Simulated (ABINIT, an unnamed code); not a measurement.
**A GW chain in ABINIT: CdTe (F-43m)**

Wanted: ground state, empty states, screening and self-energy for CdTe (F-43m).

Main program and level: ABINIT 10.8.3; PBE and many-body steps on it, plane waves.

**The experiments to reproduce.**

- Gap 1.32 ± 0.02 eV: direct optical gap from Tauc analysis, 2.5 h deposition; UV-vis diffuse reflectance; film (electrodeposited 2.5 h on FTO, nearly stoichiometric) (“Electrodeposition of CdTe Thin Films for Solar Energy Water Splitting”, 2020, pmc:7177234).

- Gap 1.592 eV: near-band-edge L1 bound-exciton energy extrapolated to 0 K (Varshni), slightly below the true gap; temperature-dependent photoluminescence; 0 K; bulk crystal (vertical Bridgman single crystal) (“Photoluminescence characteristics of Cd1-xMnxTe single crystals grown by the vertical Bridgman method”, 2012, pmc:3275455).

- Gap 1.48 ± 0.02 eV: direct optical gap from Tauc analysis, 1.5 h deposition; UV-vis diffuse reflectance; film (electrodeposited 1.5 h on FTO, Te-rich) (“Electrodeposition of CdTe Thin Films for Solar Energy Water Splitting”, 2020, pmc:7177234).

Report form: the programs' logs are mostly left out.

## (1) Starting point

Symmetry: F-43m, No. 216, cubic system. Conventional cell: a = 6.480 Å, b = 6.480 Å, c = 6.480 Å, α = 90.00°, β = 90.00°, γ = 90.00°. Cd has 4 Te at 2.81 Å nearest. Nearest to Te lie 4 Cd at 2.81 Å. Farther neighbours and most contacts between anions are not listed.

The cell and positions come from the Crystallography Open Database and are kept as given unless a step says otherwise. Spin-orbit coupling is left out unless a step names it.

## (2) Ground state

This step: ABINIT 10.8.3; DFT, PBE, plane waves, norm-conserving pseudopotentials.

The ground-state density comes first.

Contents of run.abi:

```
acell 3*1.0 Angstrom
rprim 
  0.000000000000 3.240000000000 3.240000000000
  3.240000000000 0.000000000000 3.240000000000
  3.240000000000 3.240000000000 0.000000000000
ntypat 2
znucl 48 52
natom 2
typat 1 2
xred 
  0.000000000000 0.000000000000 0.000000000000
  0.250000000000 0.250000000000 0.250000000000
pp_dirpath "pseudos"
pseudos "Cd.upf, Te.upf"
ecut 47
ngkpt 6 6 6
nshiftk 1
shiftk 0 0 0
kptopt 1
chksymbreak 0
nband 27
occopt 1
tolvrs 1e-10
nstep 60
prtwf 0
optforces 0
optstress 0
indata_prefix "in"
outdata_prefix "out"
tmpdata_prefix "tmp"
```

Run with:

```bash
$ OMP_NUM_THREADS=1 mpirun -n 8 abinit run.abi > log
```

The job ended after 51 s (8 MPI ranks of AMD EPYC 7R43, shared host; peak memory 0.96 GiB; 6.7 min of CPU time).

This step gave:

```
total energy               : -12400.0638 eV
gap                        : 0.7704 eV
k of the valence top       : 0, 0, 0
k of the conduction bottom : 0, 0, 0
least direct gap           : 0.7704 eV
```

The gap is direct, at Γ.

## (3) Bands along the symmetry lines

Levels along a band path, at the cheap level, show where the edges lie and whether the meshes to come will hold them.

Contents of run.abi:

```
acell 3*1.0 Angstrom
rprim 
  0.000000000000 3.240000000000 3.240000000000
  3.240000000000 0.000000000000 3.240000000000
  3.240000000000 3.240000000000 0.000000000000
ntypat 2
znucl 48 52
natom 2
typat 1 2
xred 
  0.000000000000 0.000000000000 0.000000000000
  0.250000000000 0.250000000000 0.250000000000
pp_dirpath "pseudos"
pseudos "Cd.upf, Te.upf"
ecut 47
iscf -2
irdden 1
kptopt 0
nkpt 50
kpt 
  0.00000000 0.00000000 0.00000000
  -0.06250000 -0.06250000 0.00000000
  -0.12500000 -0.12500000 0.00000000
  -0.18750000 -0.18750000 0.00000000
  -0.25000000 -0.25000000 0.00000000
  -0.31250000 -0.31250000 0.00000000
  -0.37500000 -0.37500000 0.00000000
  -0.43750000 -0.43750000 0.00000000
  -0.50000000 -0.50000000 0.00000000
  -0.48437500 -0.48437500 0.03125000
  -0.46875000 -0.46875000 0.06250000
  -0.45312500 -0.45312500 0.09375000
  -0.43750000 -0.43750000 0.12500000
  -0.42187500 -0.42187500 0.15625000
  -0.40625000 -0.40625000 0.18750000
  -0.39062500 -0.39062500 0.21875000
  -0.37500000 -0.37500000 0.25000000
  -0.37500000 0.00000000 0.37500000
  -0.32812500 0.00000000 0.32812500
  -0.28125000 0.00000000 0.28125000
  -0.23437500 0.00000000 0.23437500
  -0.18750000 0.00000000 0.18750000
  -0.14062500 0.00000000 0.14062500
  -0.09375000 0.00000000 0.09375000
  -0.04687500 0.00000000 0.04687500
  0.00000000 0.00000000 0.00000000
  0.00000000 0.00000000 0.06250000
  0.00000000 0.00000000 0.12500000
  0.00000000 0.00000000 0.18750000
  0.00000000 0.00000000 0.25000000
  0.00000000 0.00000000 0.31250000
  0.00000000 0.00000000 0.37500000
  0.00000000 0.00000000 0.43750000
  0.00000000 0.00000000 0.50000000
  -0.06250000 -0.03125000 0.46875000
  -0.12500000 -0.06250000 0.43750000
  -0.18750000 -0.09375000 0.40625000
  -0.25000000 -0.12500000 0.37500000
  -0.31250000 -0.15625000 0.34375000
  -0.37500000 -0.18750000 0.31250000
  -0.43750000 -0.21875000 0.28125000
  -0.50000000 -0.25000000 0.25000000
  -0.50000000 -0.28125000 0.21875000
  -0.50000000 -0.31250000 0.18750000
  -0.50000000 -0.34375000 0.15625000
  -0.50000000 -0.37500000 0.12500000
  -0.50000000 -0.40625000 0.09375000
  -0.50000000 -0.43750000 0.06250000
  -0.50000000 -0.46875000 0.03125000
  -0.50000000 -0.50000000 0.00000000
istwfk *1
nband 29
nbdbuf 2
tolwfr 1e-08
nstep 40
prtwf 0
prtvol 0
indata_prefix "in"
outdata_prefix "out"
tmpdata_prefix "tmp"
```

Wall time 49 s (8 MPI ranks); peak memory 0.8 GiB; 6.5 min of CPU time.

This step gave:

* gap: 0.7704 eV
* k of the valence top: 0, 0, 0
* k of the conduction bottom: 0, 0, 0
* least direct gap: 0.7704 eV

The gap is 0.770 eV, as in the run before at this level.

Electronic bands along the path, in eV, zero at the top of the highest filled band:

```
    point  band 19  band 20  band 21  band 22  band 23  band 24  band 25  band 26
        Γ    -8.03     0.00     0.00     0.00     0.77     4.62     4.62     4.62
  halfway    -8.00    -2.66    -1.08    -1.08     2.95     3.34     6.49     6.49
        X    -7.53    -4.30    -1.86    -1.86     2.62     2.68     8.83     9.15
  halfway    -7.51    -4.27    -2.15    -1.78     2.72     3.25     8.10     8.50
        U    -7.49    -4.20    -2.55    -1.54     2.91     4.53     7.36     7.48
jump to K    -7.49    -4.20    -2.55    -1.54     2.91     4.53     7.36     7.48
  halfway    -7.96    -3.01    -1.49    -0.45     2.83     4.90     5.33     5.46
        Γ    -8.03     0.00     0.00     0.00     0.77     4.62     4.62     4.62
  halfway    -8.03    -2.72    -0.43    -0.43     1.99     5.17     5.17     5.37
        L    -7.67    -4.42    -0.77    -0.77     1.82     5.21     5.21     7.07
  halfway    -7.58    -4.23    -2.06    -1.26     3.24     4.61     5.99     7.21
        W    -7.45    -4.18    -2.32    -2.19     4.26     4.69     5.57     6.32
  halfway    -7.49    -4.24    -2.10    -2.04     3.32     3.32     7.47     7.56
        X    -7.53    -4.30    -1.86    -1.86     2.62     2.68     8.83     9.15
```

## (4) Empty states on the mesh, 4×4×4 mesh, 694 bands

The sums over transitions need many empty states on a uniform mesh; this step solves for them.

Contents of run.abi:

```
acell 3*1.0 Angstrom
rprim 
  0.000000000000 3.240000000000 3.240000000000
  3.240000000000 0.000000000000 3.240000000000
  3.240000000000 3.240000000000 0.000000000000
ntypat 2
znucl 48 52
natom 2
typat 1 2
xred 
  0.000000000000 0.000000000000 0.000000000000
  0.250000000000 0.250000000000 0.250000000000
pp_dirpath "pseudos"
pseudos "Cd.upf, Te.upf"
ecut 47
ngkpt 4 4 4
nshiftk 1
shiftk 0 0 0
kptopt 1
chksymbreak 0
iscf -2
irdden 1
istwfk *1
nband 694
nbdbuf 62
tolwfr 1e-09
nstep 60
prtvol 0
indata_prefix "in"
outdata_prefix "out"
tmpdata_prefix "tmp"
```

Elapsed: 21 min, on 8 MPI ranks; peak memory 1.5 GiB; 2.8 h of CPU time.

This step gave:

```yaml
gap: 0.7704 eV
k_of_the_valence_top: 0, 0, 0
k_of_the_conduction_bottom: 0, 0, 0
least_direct_gap: 0.7704 eV
k_points_computed: 8
lowest_point_of_the_top_converged_band_above_the_valence_top: 238.0583 eV
```

On this mesh the gap is 0.770 eV.

## (5) Screening, 4×4×4 mesh, 271 bands, screening to 212.2 eV

The RPA dielectric matrix is built and inverted for each q.

This step: RPA screening on PBE, plane waves, norm-conserving pseudopotentials.

Edit run.abi of step 4 so:

```diff
@@ -20,10 +20,11 @@
 chksymbreak 0
-iscf -2
-irdden 1
 istwfk *1
-nband 694
-nbdbuf 62
-tolwfr 1e-09
-nstep 60
-prtvol 0
+occopt 1
+irdwfk 1
+optdriver 3
+nband 271
+ecuteps 7.8
+inclvkb 2
+awtr 1
+symchi 1
 indata_prefix "in"
```

Elapsed: 13 min, on 8 MPI ranks; peak memory 4.9 GiB; 1.8 h of CPU time.

This step gave:

```yaml
eps_infinity_with_local_fields_on_this_mesh_along_the_program_s_q_direction: 25.81
the_same_without_local_fields: 27.06
plasma_frequency: 29.86 eV
plane_waves_in_the_screening_matrix: 531
```

Local fields lower ε∞ by 5 %.

## (6) Self-energy, 4×4×4 mesh, 271 bands, screening to 212.2 eV

The self-energy is evaluated for the states that the input lists, and the levels follow from it, in one-shot runs by the linearised quasiparticle equation.

This step: G0W0 on PBE, plane waves, norm-conserving pseudopotentials.

Edit run.abi of step 5 so:

```diff
@@ -23,8 +23,15 @@
 irdwfk 1
-optdriver 3
+optdriver 4
 nband 271
+gwcalctyp 0
+ecutsigx 47
+symsigma 1
+nkptgw 1
+kptgw 
+  0.0000000000 0.0000000000 0.0000000000
+bdgw 
+  20 26
 ecuteps 7.8
-inclvkb 2
-awtr 1
-symchi 1
+irdscr 1
+ppmodel 1
 indata_prefix "in"
```

Wall time 53 s (8 MPI ranks); peak memory 4.5 GiB.

Numbers from this step:

```
G0W0 gap on the points computed              : 1.547 eV
starting gap on the mesh                     : 0.7704 eV
k of the valence top                         : 0, 0, 0
k of the conduction bottom                   : 0, 0, 0
Z at the valence top                         : 0.798
Z at the conduction bottom                   : 0.811
least direct G0W0 gap on the computed points : 1.547 eV
```

The gap on the mesh goes from 0.77 eV to 1.55 eV, a correction of +0.78 eV.

Limits: finite bands, cutoff and mesh; no spin-orbit coupling; coarse k mesh. v1 is the top filled band, c1 the lowest empty one. The levels before and after the correction (eV, zero at the valence-band top of each column):

```
           conduction bottom  valence top
Kohn-Sham               0.77         0.00
     G0W0               1.55         0.00
```

```
             level  energy (eV)
Kohn-Sham  Γ v3-v1        0.000
Kohn-Sham     Γ c1        0.770
Kohn-Sham  Γ c2-c4        4.622
     G0W0  Γ v3-v1        0.000
     G0W0     Γ c1        1.547
     G0W0  Γ c2-c4        5.347
```

## (7) Where the time went

Times are wall times on 8 MPI ranks of AMD EPYC 7R43, shared host, good to a factor of about two.

```
                          step    time  share  memory (GiB)
                  ground state    51 s    2 %          0.96
bands along the symmetry lines    49 s    2 %           0.8
      empty states on the mesh  21 min   57 %           1.5
                     screening  13 min   36 %           4.9
                   self-energy    53 s    2 %           4.5
```

## (8) Results

| Quantity | Value |
| --- | --- |
| PBE gap | 0.77 eV, direct |
| G0W0 gap on the mesh | 1.55 eV |
| GW settings | 4×4×4 mesh, 271 bands, screening to 212.2 eV, Godby-Needs plasmon pole |
| known limits | not at the basis limit; mesh may overstate the screening; no spin-orbit coupling; coarse k mesh |

What this shows: G0W0 moves the gap on the mesh from 0.77 eV to 1.55 eV (+0.78 eV), with Z of 0.80 and 0.81 at the edges. Local fields lower the RPA ε∞ on this mesh from 27.06 to 25.81. Only 1 of the mesh's irreducible points was corrected, so a valley elsewhere could overtake. The dearest step here is «empty states on the mesh». Against experiment, by G0W0@PBE: the direct gap of 1.55 eV lies +0.23 eV from the measured 1.32 ± 0.02 eV (direct, 2020); the direct gap of 1.55 eV lies −0.04 eV from the measured 1.592 eV (exciton, 0 K, 2012); the direct gap of 1.55 eV lies +0.07 eV from the measured 1.48 ± 0.02 eV (direct, 2020). An exciton line or allowed optical edge lies below the quasiparticle gap by the binding energy; a forbidden edge can push the onset above it. The calculation has static nuclei and no excitons; a measured gap holds zero-point and thermal motion, which mostly lowers it. With atoms this heavy the missing spin-orbit coupling can matter too. Bands and cutoff are finite, so the gap is not at the basis limit. The miss can reach some tenths of an eV and take either sign; the mesh is an error of its own. In the G0W0 run levels were corrected at 1 k point alone, so a gap called «on the mesh» is the least over those, and an edge elsewhere would be missed. The 4×4×4 mesh is coarse for this cell, which bears on the long-range parts of exchange and screening. The RPA ε∞ on this mesh reaches over 25; with a narrow direct gap a coarse mesh can overstate it, and the correction is then too small.

[Paths, hosts, dates, memory and timing lines, banners, echoed tables and standing remarks are left out of the program output.]

[Logs are printed without paths, hosts, clocks, repeated set-up lines and the standing remarks that a program may print on its own settings, such as how far it seeks lower states.]

[Runs of the session that timed out or met a known fault of the program may be left out.]

[Hosts, paths, dates, database ids (printed as entryN), source tags and the programs' standing remarks are cut or masked in the printed files.]

[G0W0 gaps are taken among the corrected bands and points alone; a level outside them can change the order at an edge.]

[Where the unnamed code stands beside ABINIT at settings called matched, ABINIT's density can come from a denser mesh and the files from another edition; pairs whose starting gaps differed by over 0.03 eV were left out, so agreement reads better than it is.]
